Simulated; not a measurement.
## The interstitial B_i (void) in CaO (Fm-3m) at charge 0

One charge state (0) of a interstitial in CaO (Fm-3m), run in a cell of 54 host atoms with 1 B put in.

Program: an electronic-structure code. Level of theory: plane-wave PAW DFT, r2SCAN; relaxation and single points of a defect supercell. Results are calculated unless marked as measured.

## (1) Starting point

The cell holds 55 atoms: 27 Ca, 27 O and 1 B. Its edges and angles: a = 10.173 Å, b = 10.173 Å, c = 10.173 Å, α = 60.0°, β = 60.0°, γ = 60.0°. It derives from CaO (space group Fm-3m). Nearest the centre at fractional (0.083, 0.750, 0.750): B55 at 0.00 Å, O54 at 2.08 Å, Ca17 at 2.08 Å, Ca5 at 2.08 Å, O16 at 2.08 Å, O12 at 2.08 Å, Ca13 at 2.08 Å, Ca35 at 2.08 Å.

Structure file:

```xyz
55
Lattice="0.0000 7.1931 7.1931 7.1931 0.0000 7.1931 7.1931 7.1931 0.0000" Properties=species:S:1:pos:R:3 pbc="T T T"
Ca    0.0000    0.0000    0.0000
O     2.3977    2.3977    2.3977
Ca    2.3977    2.3977    0.0000
O     4.7954    4.7954    2.3977
Ca    4.7954    4.7954    0.0000
O     7.1931    7.1931    2.3977
Ca    2.3977    0.0000    2.3977
O     4.7954    2.3977    4.7954
Ca    4.7954    2.3977    2.3977
O     7.1931    4.7954    4.7954
Ca    7.1931    4.7954    2.3977
O     9.5908    7.1931    4.7954
Ca    4.7954    0.0000    4.7954
O     7.1931    2.3977    7.1931
Ca    7.1931    2.3977    4.7954
O     9.5908    4.7954    7.1931
Ca    9.5908    4.7954    4.7954
O    11.9885    7.1931    7.1931
Ca    0.0000    2.3977    2.3977
O     2.3977    4.7954    4.7954
Ca    2.3977    4.7954    2.3977
O     4.7954    7.1931    4.7954
Ca    4.7954    7.1931    2.3977
O     7.1931    9.5908    4.7954
Ca    2.3977    2.3977    4.7954
O     4.7954    4.7954    7.1931
Ca    4.7954    4.7954    4.7954
O     7.1931    7.1931    7.1931
Ca    7.1931    7.1931    4.7954
O     9.5908    9.5908    7.1931
Ca    4.7954    2.3977    7.1931
O     7.1931    4.7954    9.5908
Ca    7.1931    4.7954    7.1931
O     9.5908    7.1931    9.5908
Ca    9.5908    7.1931    7.1931
O    11.9885    9.5908    9.5908
Ca    0.0000    4.7954    4.7954
O     2.3977    7.1931    7.1931
Ca    2.3977    7.1931    4.7954
O     4.7954    9.5908    7.1931
Ca    4.7954    9.5908    4.7954
O     7.1931   11.9885    7.1931
Ca    2.3977    4.7954    7.1931
O     4.7954    7.1931    9.5908
Ca    4.7954    7.1931    7.1931
O     7.1931    9.5908    9.5908
Ca    7.1931    9.5908    7.1931
O     9.5908   11.9885    9.5908
Ca    4.7954    4.7954    9.5908
O     7.1931    7.1931   11.9885
Ca    7.1931    7.1931    9.5908
O     9.5908    9.5908   11.9885
Ca    9.5908    9.5908    9.5908
O    11.9885   11.9885   11.9885
B    10.7896    5.9942    5.9942
```

The host's dielectric constants go in as inputs: 3.85 for the electrons alone, 16.67 with the ions, computed on the host (DFPT, PBEsol, on the r2SCAN cell), and a cell off the functional's own equilibrium shifts the ionic part.

The cell's shortest repeat is 10.2 Å.

The run is spin-polarised, with the moment locked to 1 μB.

## (2) Relaxing the atoms, r2SCAN

Random displacements of about 0.05 Å break the site symmetry at the start, so that the relaxation can reach a distorted minimum if there is one. Forces are taken at one point at (¼, ¼, ¼). The electron count is odd, so at least one spin is unpaired; this run locks the moment at 1 μB.

Input file q0_M1.relax/input.yaml:

```yaml
crystal:
  lattice:
    - [0.0, 2.39769239, 2.39769239]
    - [2.39769239, 0.0, 2.39769239]
    - [2.39769239, 2.39769239, 0.0]
  atoms:
    - { symbol: Ca, position: [0.0, 0.0, 0.0] }
    - { symbol: O, position: [0.5, 0.5, 0.5] }
  supercell: [3, 3, 3]
  defects: [{ interstitial: { symbol: B, position: [0.083333, 0.75, 0.75] } }]
basis:
  ecutwfc: 500
  xc_grid: 2
hamiltonian:
  xc: r2scan
  pseudopotentials: { kind: paw, paw: { folder: soft_1 } }
kpoints:
  mp_grid: { grid: [1, 1, 1], shift: [0.25, 0.25, 0.25] }
magnetization:
  spin_polarized: true
  initial_magnetization: 1
  spin_locking: { lock_magnetization: hard }
scf:
  occupations: { method: fixed }
  max_iter: 80
output:
  forces: true
  charged_corrections: { epsilon: 3.85, static_epsilon: 16.67 }
relax:
  f_tol: 0.02
  max_steps: 80
  random_displacement: { amplitude: 0.05, seed: 6396 }
checkpoint:
  write: "../q0_M1.relax.run"
  compress: false
  write_wavefunctions: true
  write_every: 100000
```

On the command line:

```sh
$ dft run input.yaml --threads 4 --pin off --max-ram 15073MiB --backend cpu --events-out ev --progress --plain --runs-dir out
```

Numbers of over 12 decimals in the logs are rounded to 6 here.

The program printed:

```text
[... repeated set-up lines and file paths are left out, and long positions are rounded to six places ...]
Warning: This run holds its total moment fixed (magnetization.spin_locking.lock_magnetization: hard) and mixes its density by anderson or broyden (scf.mixing.algorithm, typed or taken by auto). [...]
Engine: dft, aarch64-unknown-linux-gnu
Pseudopotentials: kind: paw
Pseudopotential: Ca, paw, valence charge 10, recommended cutoff 500 eV (meta_gga), soft_1/Ca.paw
Pseudopotential: O, paw, valence charge 6, recommended cutoff 500 eV (meta_gga), soft_1/O.paw
Pseudopotential: B, paw, valence charge 3, recommended cutoff 500 eV (meta_gga), soft_1/B.paw
Functional definition: r2SCAN
  parameter k0 = 0.174
  parameter k1 = 0.065
  parameter a1 = 4.9479
  exchange = r2scan_x(k0 = k0, k1 = k1, a1 = a1)
  correlation = r2scan_c
Crystal: 55 atoms, lattice volume = 744.345 Å³
Basis set: ecut = 500 eV, 18883 PW (Γ), exchange–correlation on 150×150×150 points (8 copies of the dense FFT grid, shifted against one another)
Bands: 273, of which v1, the nominal top of the filled ones, is band 218 counted from 1 (217 counted from 0)
Symmetry: 1 space group operations
k-points: 1
Non-local potential: Ca, projectors of the file, l = 0: 3, l = 1: 2, l = 2: 2
Non-local potential: O, projectors of the file, l = 0: 2, l = 1: 2, l = 2: 1
Non-local potential: B, projectors of the file, l = 0: 2, l = 1: 2, l = 2: 1
PAW form: soft (Blöchl's): semilocal exchange-correlation on the pseudo side does not see the compensation charge
PAW frozen core: Ca, regenerated for the run's functional (the file was generated under x = pbe(κ = 0.804, μ = 0.219515), c = pbe(β = 0.066725))
PAW frozen core: O, regenerated for the run's functional (the file was generated under x = pbe(κ = 0.804, μ = 0.219515), c = pbe(β = 0.066725))
PAW frozen core: B, regenerated for the run's functional (the file was generated under x = pbe(κ = 0.804, μ = 0.219515), c = pbe(β = 0.066725))
PAW one-centre angular grid: Ca, 302 points (default); XC on 160 Gauss nodes
PAW one-centre angular grid: O, 302 points (default); XC on 160 Gauss nodes
PAW one-centre angular grid: B, 302 points (default); XC on 223 of its mesh's 2233 points in the sphere
Initial density: superposition of atomic densities (chi_scale 0.1, normalization cell, long waves kept (reshape's long-wave potential 0.03 eV rms))
Starting moments: Σ|m| = 1 μB on 55 of 55 sites
Initial wavefunctions: pseudopotential atomic-orbital guess
Functional: x = r2scan, c = r2scan; τ floored in thin density (d = 2e-4 eV/Å³)
SCF iter   1: F=—  HF=-64790.717609 eV  |F-HF|=—  |Δ(HF+E_count)|=         —  Δρ=4.75e-2 (↑4.75e-2 ↓4.69e-2)  dr2=6.16e1  dr2_τ=4.11e-1  dr2_m=1.32e-1  M=1.000 μB ∫|m|=1.042 μB  β_m=1.20  ethr=3.10e-3  ⟨swp⟩=6.0  Hψ=2286  notcnv=0  defer=106
preconditioner: auto → Resta (q_TF=auto, 2.495 Å⁻¹)  ε∞=3.1  [insulator: Δε(μ)=0.211 eV  Ē_g=18.131 eV  n_scr=180 (ndim 8)  ℏωp=26.6 eV  f_vac=0.000  ε∞_Penn≈3.1]
spin=Collinear: Resta preconditioning applied to the charge; magnetization (m = ρ↑ − ρ↓) channel mixes plain (no charge-response kernel on spin).
SCF iter   2: F=—  HF=-64783.672167 eV  |F-HF|=—  |Δ(HF+E_count)|=    7.05e0  Δρ=1.95e-2 (↑1.95e-2 ↓1.90e-2)  dr2=1.16e1  dr2_τ=2.60e-1  dr2_m=2.17e-2  M=1.000 μB ∫|m|=1.128 μB  β_m=1.20  ethr=3.10e-3  ⟨swp⟩=4.0  Hψ=1257  notcnv=0  defer=107  κ⁻¹=1.0e0(r=1)
SCF iter   3: F=—  HF=-64783.349300 eV  |F-HF|=—  |Δ(HF+E_count)|=   3.23e-1  Δρ=1.24e-2 (↑1.23e-2 ↓1.24e-2)  dr2=5.06e0  dr2_τ=5.20e-2  dr2_m=7.45e-4  M=1.000 μB ∫|m|=1.148 μB  β_m=1.20  ethr=2.67e-3  ⟨swp⟩=2.5  Hψ=796  notcnv=0  defer=105  κ⁻¹=3.4e-2(r=2)
SCF iter   4: F=—  HF=-64784.548355 eV  |F-HF|=—  |Δ(HF+E_count)|=    1.20e0  Δρ=5.13e-3 (↑5.13e-3 ↓5.10e-3)  dr2=7.14e-1  dr2_τ=1.04e-2  dr2_m=1.80e-3  M=1.000 μB ∫|m|=1.156 μB  β_m=1.20  ethr=1.16e-3  ⟨swp⟩=4.0  Hψ=880  notcnv=0  defer=106  κ⁻¹=7.9e-3(r=3)
SCF iter   5: F=—  HF=-64784.767890 eV  |F-HF|=—  |Δ(HF+E_count)|=   2.20e-1  Δρ=3.01e-3 (↑3.01e-3 ↓2.94e-3)  dr2=1.55e-1  dr2_τ=3.76e-3  dr2_m=5.16e-4  M=1.000 μB ∫|m|=1.169 μB  β_m=1.20  ethr=1.64e-4  ⟨swp⟩=5.0  Hψ=941  notcnv=0  defer=107  κ⁻¹=9.5e-4(r=4)
SCF iter   6: F=—  HF=-64784.805327 eV  |F-HF|=—  |Δ(HF+E_count)|=   3.74e-2  Δρ=1.23e-3 (↑1.23e-3 ↓1.10e-3)  dr2=2.49e-2  dr2_τ=4.61e-4  dr2_m=2.57e-4  M=1.000 μB ∫|m|=1.192 μB  β_m=1.20  ethr=3.56e-5  ⟨swp⟩=7.5  Hψ=930  notcnv=0  defer=107  κ⁻¹=2.3e-4(r=5)
SCF iter   7: F=—  HF=-64784.811494 eV  |F-HF|=—  |Δ(HF+E_count)|=   6.17e-3  Δρ=6.21e-4 (↑6.21e-4 ↓5.81e-4)  dr2=6.90e-3  dr2_τ=8.40e-5  dr2_m=8.73e-5  M=1.000 μB ∫|m|=1.212 μB  β_m=1.20  ethr=5.72e-6  ⟨swp⟩=5.5  Hψ=911  notcnv=0  defer=107  κ⁻¹=8.0e-5(r=6)
SCF iter   8: F=—  HF=-64784.815153 eV  |F-HF|=—  |Δ(HF+E_count)|=   3.66e-3  Δρ=3.42e-4 (↑3.00e-4 ↓3.42e-4)  dr2=1.69e-3  dr2_τ=2.80e-5  dr2_m=2.95e-5  M=1.000 μB ∫|m|=1.228 μB  β_m=1.20  ethr=1.59e-6  ⟨swp⟩=4.0  Hψ=975  notcnv=0  defer=107  κ⁻¹=1.9e-5(r=7)
SCF iter   9: F=—  HF=-64784.816051 eV  |F-HF|=—  |Δ(HF+E_count)|=   8.98e-4  Δρ=1.31e-4 (↑1.08e-4 ↓1.31e-4)  dr2=1.59e-4  dr2_τ=6.41e-6  dr2_m=3.03e-5  M=1.000 μB ∫|m|=1.236 μB  β_m=1.20  ethr=3.88e-7  ⟨swp⟩=4.0  Hψ=1006  notcnv=0  defer=107  κ⁻¹=6.2e-6(r=8)
SCF iter  10: F=—  HF=-64784.816346 eV  |F-HF|=—  |Δ(HF+E_count)|=   2.95e-4  Δρ=1.11e-4 (↑1.11e-4 ↓6.04e-5)  dr2=1.05e-4  dr2_τ=2.25e-6  dr2_m=2.02e-5  M=1.000 μB ∫|m|=1.235 μB  β_m=1.20  ethr=3.65e-8  ⟨swp⟩=4.0  Hψ=1161  notcnv=0  defer=107  κ⁻¹=5.6e-6(r=8)
SCF iter  11: F=—  HF=-64784.816450 eV  |F-HF|=—  |Δ(HF+E_count)|=   1.05e-4  Δρ=9.04e-5 (↑9.04e-5 ↓4.86e-5)  dr2=7.09e-5  dr2_τ=1.71e-6  dr2_m=1.00e-5  M=1.000 μB ∫|m|=1.233 μB  β_m=1.20  ethr=2.41e-8  ⟨swp⟩=4.0  Hψ=1038  notcnv=0  defer=107  κ⁻¹=1.5e-6(r=8)
SCF iter  12: F=—  HF=-64784.816524 eV  |F-HF|=—  |Δ(HF+E_count)|=   7.36e-5  Δρ=5.51e-5 (↑5.51e-5 ↓3.85e-5)  dr2=2.94e-5  dr2_τ=1.04e-6  dr2_m=2.16e-6  M=1.000 μB ∫|m|=1.230 μB  β_m=1.20  ethr=1.63e-8  ⟨swp⟩=4.5  Hψ=1042  notcnv=0  defer=107  κ⁻¹=9.8e-6(r=8)
SCF iter  13: F=—  HF=-64784.816553 eV  |F-HF|=—  |Δ(HF+E_count)|=   2.88e-5  Δρ=2.25e-5 (↑2.17e-5 ↓2.25e-5)  dr2=5.30e-6  dr2_τ=3.17e-7  dr2_m=1.13e-7  M=1.000 μB ∫|m|=1.227 μB  β_m=1.20  ethr=2.30e-9  ⟨swp⟩=3.0  Hψ=2089  notcnv=0  κ⁻¹=1.3e-5(r=8)
SCF iter  14: F=—  HF=-64784.816560 eV  |F-HF|=—  |Δ(HF+E_count)|=   7.32e-6  Δρ=1.05e-5 (↑1.05e-5 ↓1.00e-5)  dr2=1.21e-6  dr2_τ=5.31e-8  dr2_m=9.72e-8  M=1.000 μB ∫|m|=1.228 μB  β_m=1.20  ethr=1.22e-9  ⟨swp⟩=4.5  Hψ=1239  notcnv=0  κ⁻¹=5.0e-5(r=8)
[...]
relax step   9: F+E_penalty+E_count = -64789.58490917 eV  Δ(F+E_penalty+E_count) = -2.276e-2 eV  max|allowed force component| = 6.957e-2 eV/Å  Δτ_max = 0.0441 Å  (11 SCF iters, accepted)
SCF iter   1: F=—  HF=-64789.556355 eV  |F-HF|=—  |Δ(HF+E_count)|=         —  Δρ=5.95e-4 (↑5.95e-4 ↓5.54e-4)  dr2=7.33e-3  dr2_τ=2.39e-2  dr2_m=2.31e-4  M=1.000 μB ∫|m|=1.160 μB  β_m=1.20  ethr=2.21e-5  ⟨swp⟩=7.0  Hψ=1316  notcnv=0  defer=107
SCF iter   2: F=—  HF=-64789.586587 eV  |F-HF|=—  |Δ(HF+E_count)|=   3.02e-2  Δρ=3.68e-4 (↑3.68e-4 ↓3.66e-4)  dr2=3.42e-3  dr2_τ=6.17e-5  dr2_m=1.04e-5  M=1.000 μB ∫|m|=1.161 μB  β_m=1.20  ethr=1.69e-6  ⟨swp⟩=2.5  Hψ=1015  notcnv=0  defer=106  κ⁻¹=1.0e0(r=1)
SCF iter   3: F=—  HF=-64789.585923 eV  |F-HF|=—  |Δ(HF+E_count)|=   6.64e-4  Δρ=1.97e-4 (↑1.97e-4 ↓1.97e-4)  dr2=9.02e-4  dr2_τ=1.69e-5  dr2_m=3.29e-6  M=1.000 μB ∫|m|=1.161 μB  β_m=1.20  ethr=7.85e-7  ⟨swp⟩=2.0  Hψ=829  notcnv=0  defer=103  κ⁻¹=3.6e-2(r=2)
SCF iter   4: F=—  HF=-64789.585937 eV  |F-HF|=—  |Δ(HF+E_count)|=   1.35e-5  Δρ=7.50e-5 (↑7.20e-5 ↓7.50e-5)  dr2=1.07e-4  dr2_τ=2.90e-6  dr2_m=9.89e-7  M=1.000 μB ∫|m|=1.161 μB  β_m=1.20  ethr=2.07e-7  ⟨swp⟩=2.5  Hψ=842  notcnv=0  defer=100  κ⁻¹=1.8e-3(r=3)
SCF iter   5: F=—  HF=-64789.585965 eV  |F-HF|=—  |Δ(HF+E_count)|=   2.80e-5  Δρ=3.65e-5 (↑3.65e-5 ↓3.62e-5)  dr2=2.72e-5  dr2_τ=7.61e-7  dr2_m=2.89e-7  M=1.000 μB ∫|m|=1.162 μB  β_m=1.20  ethr=2.46e-8  ⟨swp⟩=2.5  Hψ=843  notcnv=0  defer=99  κ⁻¹=5.6e-4(r=4)
SCF iter   6: F=—  HF=-64789.587452 eV  |F-HF|=—  |Δ(HF+E_count)|=   1.49e-3  Δρ=1.44e-5 (↑1.41e-5 ↓1.44e-5)  dr2=4.44e-6  dr2_τ=1.31e-7  dr2_m=1.25e-7  M=1.000 μB ∫|m|=1.161 μB  β_m=1.20  ethr=6.25e-9  ⟨swp⟩=2.5  Hψ=843  notcnv=0  defer=99  κ⁻¹=1.3e-4(r=5)
SCF iter   7: F=—  HF=-64789.587453 eV  |F-HF|=—  |Δ(HF+E_count)|=   1.41e-6  Δρ=8.34e-6 (↑8.03e-6 ↓8.34e-6)  dr2=1.38e-6  dr2_τ=4.25e-8  dr2_m=7.70e-9  M=1.000 μB ∫|m|=1.161 μB  β_m=1.20  ethr=1.02e-9  ⟨swp⟩=2.5  Hψ=843  notcnv=0  defer=99  κ⁻¹=2.4e-5(r=6)
SCF iter   8: F=—  HF=-64789.587454 eV  |F-HF|=—  |Δ(HF+E_count)|=   5.97e-7  Δρ=3.76e-6 (↑3.76e-6 ↓3.65e-6)  dr2=1.56e-7  dr2_τ=6.54e-9  dr2_m=3.26e-9  M=1.000 μB ∫|m|=1.161 μB  β_m=1.20  ethr=3.18e-10  ⟨swp⟩=2.5  Hψ=843  notcnv=0  defer=99  κ⁻¹=2.9e-6(r=7)
SCF iter   9: F=-64789.587454 eV  HF=-64789.587454 eV  |F-HF|=2.46e-8  |Δ(HF+E_count)|=   9.32e-8  Δρ=2.08e-6 (↑2.08e-6 ↓2.08e-6)  dr2=4.99e-8  dr2_τ=2.18e-9  dr2_m=2.11e-10  M=1.000 μB ∫|m|=1.161 μB  ethr=2.30e-11  ⟨swp⟩=4.0  Hψ=1387  notcnv=0
SCF 10 converged in 9 iterations: F = -64789.587454 eV  dr2 = 4.99e-8
relax step  10: F+E_penalty+E_count = -64789.58745387 eV  Δ(F+E_penalty+E_count) = -2.545e-3 eV  max|allowed force component| = 1.038e-2 eV/Å  Δτ_max = 0.0340 Å  (9 SCF iters, accepted)
NSCF: frozen V_eff on 1 k-points
the band table was solved once a step of the walk had ended and its energy, with any forces and stress, was formed, with the checks that follow a solve (2486 applications of the Hamiltonian). They found nothing against the state; [...]
iter 1 solved again at ethr=1.15e-11 eV; its pass at ethr=3.10e-3 eV (dr2=4.98e-8 eV) is discarded
SCF iter   1: F=—  HF=-64789.587454 eV  |F-HF|=—  |Δ(HF+E_count)|=         —  Δρ=2.08e-6 (↑2.08e-6 ↓2.08e-6)  dr2=4.99e-8  dr2_τ=2.18e-9  dr2_m=2.10e-10  M=1.000 μB ∫|m|=1.161 μB  β_m=1.20  ethr=1.15e-11  ⟨swp⟩=1.0  Hψ=1516  notcnv=0
SCF iter   2: F=-64789.587454 eV  HF=-64789.587454 eV  |F-HF|=1.85e-8  |Δ(HF+E_count)|=   1.29e-8  Δρ=1.50e-6 (↑1.50e-6 ↓1.50e-6)  dr2=2.64e-8  dr2_τ=1.13e-9  dr2_m=4.02e-11  M=1.000 μB ∫|m|=1.161 μB  ethr=1.15e-11  ⟨swp⟩=3.0  Hψ=982  notcnv=0
SCF 11 converged in 2 iterations: F = -64789.587454 eV  dr2 = 2.64e-8
NSCF: frozen V_eff on 1 k-points
the band table was solved once a step of the walk had ended and its energy, with any forces and stress, was formed, with the checks that follow a solve (1745 applications of the Hamiltonian). They found nothing against the state; [...]
SCF converged after 2 iterations
Stability not checked: this state was not tested for a lower state beside it, because the mixer in use, unlike msr1, does not test its closes by its own steps (another_mixer; see scf.mixing.algorithm and scf.lower_state_search)
Magnetization: 1.0000 μB (218.0000 up, 217.0000 down)
Absolute magnetization: 1.1706 μB (∫|ρ↑−ρ↓|, with the PAW one-centre terms)
Spin contamination: 0.0158 ħ² per cell (⟨S²⟩ above its minimum at these occupations)
Per-site moments (μB) at R_I (Å): [(0.00317924, 0.967226), (0.000140373, 0.967517), (0.00336435, 0.967517), [... 52 left out ...]
Free energy (F): -64789.587454 eV
Harris-Foulkes:  -64789.587454 eV  (|F-HF|=1.85e-8)
Internal energy: -64789.587454 eV  (E = F + TS)
E sigma→0 (E₀):  -64789.587454 eV
Fermi energy:    11.215681 (↑ 11.215681, ↓ 10.477616) eV
--- Per-component energies (eV) ---
  E_band       = -2985.025778
  E_kinetic    = 11595.115632
  E_local      = -24062.670161  (includes V_loc(G=0)·N_el)
  E_nonlocal   = 3827.257683
  E_hartree    = 8011.364096
  E_xc         = -5441.123320
  E_vxc        = -7744.341526  (∫ρ·V_xc dr)
  E_paw        = -28048.824301  (= ΣΔE_a)
  E_vpaw       = -3097.953574  (= ΣTr[D̂ρ^β])
  E_aug_tail   = 0.007229  (compensation charges beyond the density's cutoff)
  E_vtau       = 474.830458  (kinetic-family band-sum trace: ∫τ·v_τ [+ j·A + Jᵃ·Aᵃ] dr)
  E_ewald      = -30663.875489
  E_core_change = -6.838822  (= ΣΔE_core)
  E_smearing   = -0.000000  (= −TS)
  E_closure    = 0.000000  (closes the sum)
  Σ components = -64789.587454   (vs F -64789.587454, Δ=0.00e0)
--- Forces (eV/Å), atoms counted from 1 ---
  atom   1  Ca     0.00106106     0.00173785     0.00017851
  atom   2  O     -0.00029098    -0.00424805     0.00073087
  [... 2 atoms left out ...]
  atom   5  Ca    -0.00034278    -0.00320181    -0.00209271
  [... 6 atoms left out ...]
  atom  12  O     -0.00204802     0.00131766    -0.00011291
  atom  13  Ca     0.00292791     0.00342291     0.00005048
  [... 2 atoms left out ...]
  atom  16  O      0.00188675     0.00602701     0.00381590
  atom  17  Ca    -0.00315413    -0.00235859     0.00436220
  atom  18  O     -0.00453032    -0.00107198     0.00996663
  [... 16 atoms left out ...]
  atom  35  Ca     0.00039640    -0.00523618    -0.00726293
  [... 12 atoms left out ...]
  atom  48  O      0.00108563    -0.00044524     0.00195363
  [... 5 atoms left out ...]
  atom  54  O     -0.00006576    -0.00091514    -0.00212768
  atom  55  B     -0.00265347    -0.00148342    -0.00706316
  max |Σ_I F_I| component: 2.20e-2 eV/Å
--- Band table (eV) ---
  k-point 0 ↑: bands = ["-31.6912", "-31.6737", "-31.6713", "-31.6570", [... 265 left out ...] "15.9223", "15.9436", "15.9968", "16.0291"]
  k-point 0 ↓: bands = ["-31.6863", "-31.6689", "-31.6663", "-31.6520", [... 265 left out ...] "15.9462", "15.9723", "16.0192", "16.0460"]
--- Relaxed structure (10 steps of the walk, 9 accepted, 0 SCFs on fresh bases) ---
  F+E_penalty+E_count = -64789.58745387 eV   max|allowed force component| = 1.038e-2 eV/Å
  atoms:
    - { symbol: Ca, position: [-0.003468, 0.000996, -0.000236] }
    - { symbol: O, position: [0.165808, 0.157753, 0.176175] }
    [... 2 atoms left out ...]
    - { symbol: Ca, position: [-0.027686, 0.049668, 0.655434] }
    [... 6 atoms left out ...]
    - { symbol: O, position: [0.173539, 0.457129, 0.851266] }
    - { symbol: Ca, position: [-0.004155, 0.662513, -0.009733] }
    [... 2 atoms left out ...]
    - { symbol: O, position: [0.177125, 0.844030, 0.527390] }
    - { symbol: Ca, position: [-0.004085, 0.662593, 0.684090] }
    - { symbol: O, position: [0.177245, 0.844131, 0.784198] }
    [... 16 atoms left out ...]
    - { symbol: Ca, position: [0.383238, 0.639184, 0.655226] }
    [... 12 atoms left out ...]
    - { symbol: O, position: [0.830918, 0.497606, 0.838770] }
    [... 5 atoms left out ...]
    - { symbol: O, position: [0.790551, 0.840455, 0.851102] }
    - { symbol: B, position: [0.124479, 0.791018, 0.708783] }
```

The job ended after 6.6 min (4 threads of Arm Neoverse V1, shared host; peak memory 3.2 GiB).

Relaxation path:

```csv
step,energy less that of the first step (eV),largest force component (eV/Å)
1,0.0000,2.9432
2,-2.2858,2.4880
3,-3.3768,1.2855
4,-4.2205,2.1601
5,-4.6510,1.0705
6,-4.7359,0.2731
7,-4.7456,0.2962
8,-4.7237,0.3484
9,-4.7683,0.0696
10,-4.7709,0.0104
```

Relaxation step 8 was tried and not accepted.

The atoms that moved most (Å, from the sites as typed, ahead of the random displacement, the mean shift of all atoms taken out):

```csv
atom,dx,dy,dz,length
B55,0.000,0.002,0.587,0.587
Ca35,-0.278,0.279,0.158,0.424
Ca5,0.278,-0.278,0.154,0.422
O18,-0.274,-0.275,0.150,0.417
O16,0.275,0.274,0.148,0.416
O12,-0.178,0.181,-0.263,0.365
O54,0.181,-0.178,-0.260,0.363
Ca13,-0.098,-0.098,-0.063,0.153
```

The largest force component ends at 0.0104 eV/Å, within the tolerance of 0.02 eV/Å. The energy fell by 4.77 eV, counted from the randomly displaced start.

Neighbours of B55 at the end:

```csv
atom,distance (Å)
O18,1.512
O16,1.513
Ca5,2.225
Ca35,2.226
Ca13,2.417
Ca17,2.418
O54,2.827
O12,2.827
```

Among the atoms that came to bonding distance: O16–B55 1.51 Å (from 2.08); O18–B55 1.51 Å (from 2.08).

(Continued in part 2 of 2.)

[Logs are printed without paths, hosts, clocks, repeated set-up lines and the standing remarks that a program may print on its own settings, such as how far it seeks lower states.]

[Hosts, paths, dates, database ids (printed as entryN), source tags and the programs' standing remarks are cut or masked in the printed files.]

[A defect's name tells the site on which it was built; relaxed atoms can leave that site.]

[For some hosts the program warned that the k-mesh of the response run may be too coarse for force constants and the static dielectric constant; such warnings are not shown here.]
